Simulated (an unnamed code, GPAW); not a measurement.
# Cost against accuracy in the optics of CdClF (model structure), part 2 of 2

How far do the settings move the optical read-outs of CdClF (model structure)? The cell was made here by substitution or stacking, whether or not such a phase is known. The cell is first relaxed with the unnamed code.

GPAW 26.7.0; DFT, LDA, plane-wave PAW (GPAW data sets), scalar-relativistic, RPA, optical limit.

So far. Step 6 (Broadening, 0.3 eV): The static polarisability hardly moves (0.5840 to 0.5830 Å) and the strongest peak, at 10.4 eV before, now lies at 11.9 eV (another peak of like height takes the lead).

### 8. Fewer bands

How many empty bands does the window need?

Contents of df.py:

```python
from gpaw.response.df import DielectricFunction

df = DielectricFunction('full.gpw', frequencies={'type': 'nonlinear', 'domega0': 0.03, 'omega2': 8},
                        ecut=50,
                        eta=0.1,
                        nbands=27,
                        truncation='2D',
                        txt='df.txt')
for direction in ['x']:
    df.get_polarizability(xc='RPA', direction=direction, filename=f'df_{direction}.csv')
```

Command:

```console
> OMP_NUM_THREADS=1 python df.py
```

This step gave:

| Quantity | Value |
| --- | --- |
| static polarisability along x | 0.5477 Å |

The runs together. The absorbance of the free sheet by photon energy; read off at these points:

```
photon energy (eV)  base run (%)  fewer bands (%)
              0.00             0                0
              0.50        4.0e-4           4.0e-4
              1.00       0.00175          0.00174
              1.50       0.00456          0.00453
              2.00        0.0105           0.0104
              2.50        0.0264           0.0261
              3.00         0.136            0.134
              3.50         0.784            0.776
              4.00         0.751            0.748
              4.50         0.636            0.637
              5.00         0.616            0.617
              5.50          1.05             1.04
              6.00          1.54             1.53
              6.39          2.43                -
              6.50          2.16                -
              7.00          1.63                -
              7.50          1.89                -
              8.00          3.20                -
              8.50          2.89                -
              9.00          3.09                -
              9.50          3.51                -
             10.00          4.81                -
             10.38          6.32                -
             10.50          6.11                -
             11.00          4.72                -
             11.50          5.04                -
             12.00          6.21                -
             12.50          5.03                -
             13.00          4.91                -
             13.50          4.41                -
             14.00          3.80                -
             14.50          2.59                -
             15.00          3.01                -
             15.50          4.29                -
             16.00          3.72                -
             16.50          3.20                -
             17.00          3.28                -
             17.50          2.52                -
             18.00          2.71                -
             18.50          2.67                -
             19.00          2.87                -
```

The static polarisability goes from 0.584 to 0.548 Å.

### 9. Local-field cutoff, 15 eV

The size of the dielectric matrix is changed.

Contents of df.py:

```python
from gpaw.response.df import DielectricFunction

df = DielectricFunction('full.gpw', frequencies={'type': 'nonlinear', 'domega0': 0.03, 'omega2': 8},
                        ecut=15,
                        eta=0.1,
                        nbands=55,
                        truncation='2D',
                        txt='df.txt')
for direction in ['z']:
    df.get_polarizability(xc='RPA', direction=direction, filename=f'df_{direction}.csv')
```

Command:

```console
> OMP_NUM_THREADS=1 python df.py
```

The local-field cutoff is low, so local fields may not be converged.

The Im polarisability per area has structure finer than the step of the table below, so its rows give means over 1 eV, whole bins alone (the curve runs from 0 to 19.2 eV). Peaks (eV: height): base run 6.4: 0.0850, 14.7: 0.326, 17.5: 0.364; local-field cutoff, 15 eV 6.4: 0.0742, 14.7: 0.329.

The runs together. The Im polarisability per area by photon energy; means over each step:

```
photon energy (eV)  base run (Å)  local-field cutoff, 15 eV (Å)
                 1        2.8e-4                         2.8e-4
                 2        6.6e-4                         6.4e-4
                 3       0.00150                        0.00145
                 4        0.0162                         0.0155
                 5        0.0394                         0.0371
                 6        0.0632                         0.0584
                 7        0.0559                         0.0479
                 8        0.0288                         0.0265
                 9        0.0714                         0.0684
                10        0.0926                         0.0866
                11        0.0983                         0.0955
                12         0.125                          0.132
                13         0.168                          0.168
                14         0.198                          0.202
                15         0.295                          0.300
                16         0.281                          0.281
                17         0.334                          0.345
                18         0.340                          0.370
```

### 10. Runs side by side

Missteps, static runs and runs along another axis are left out of this table.

The series side by side:

```
no.                       run  static polarisability along x (Å)
  1  dielectric function, RPA                             0.5840
  2        broadening, 0.3 eV                             0.5830
  3        scissors of 1.5 eV                             0.4969
  4               fewer bands                             0.5477
```

### 11. Outcome

```yaml
static_polarisability_along_x: 0.584 Å
strongest_absorbance_peak: 10.4 eV
peak_absorbance: 6.34 %
```

The static polarisability moves most in “scissors of 1.5 eV” (-15 %) and “fewer bands” (-6 %). It changes by under 1 % in “broadening, 0.3 eV”. In the base run the highest peak of the absorbance is 6.3 % of normally incident light, at 10.35 eV (E ∥ x, up to 19 eV). Across the runs of step 10 the static polarisability along x runs from 0.497 Å (scissors of 1.5 eV) to 0.584 Å (dielectric function, RPA). Excitons and phonon-assisted transitions are missing; LDA gaps are as a rule too small, which pulls the onset down and the polarisability up. The sum runs over mesh points, so small or evenly spaced maxima can still be ripples of the mesh. The curves end at 19 eV, about where the summed bands run out. GPAW gives the polarisability directly, with the Coulomb interaction cut off across the sheet. In this version of GPAW the matrix elements of the optical limit are incomplete, which can lower ε − 1 by up to a tenth where first-row anions or d states rule, and shift it by more in d metals.

[Machine, clock and banner lines and Python warnings are left out of the logs.]

[Logs are printed without paths, hosts, clocks, repeated set-up lines and the standing remarks that a program may print on its own settings, such as how far it seeks lower states.]

[Hosts, paths, dates, database ids (printed as entryN), source tags and the programs' standing remarks are cut or masked in the printed files.]
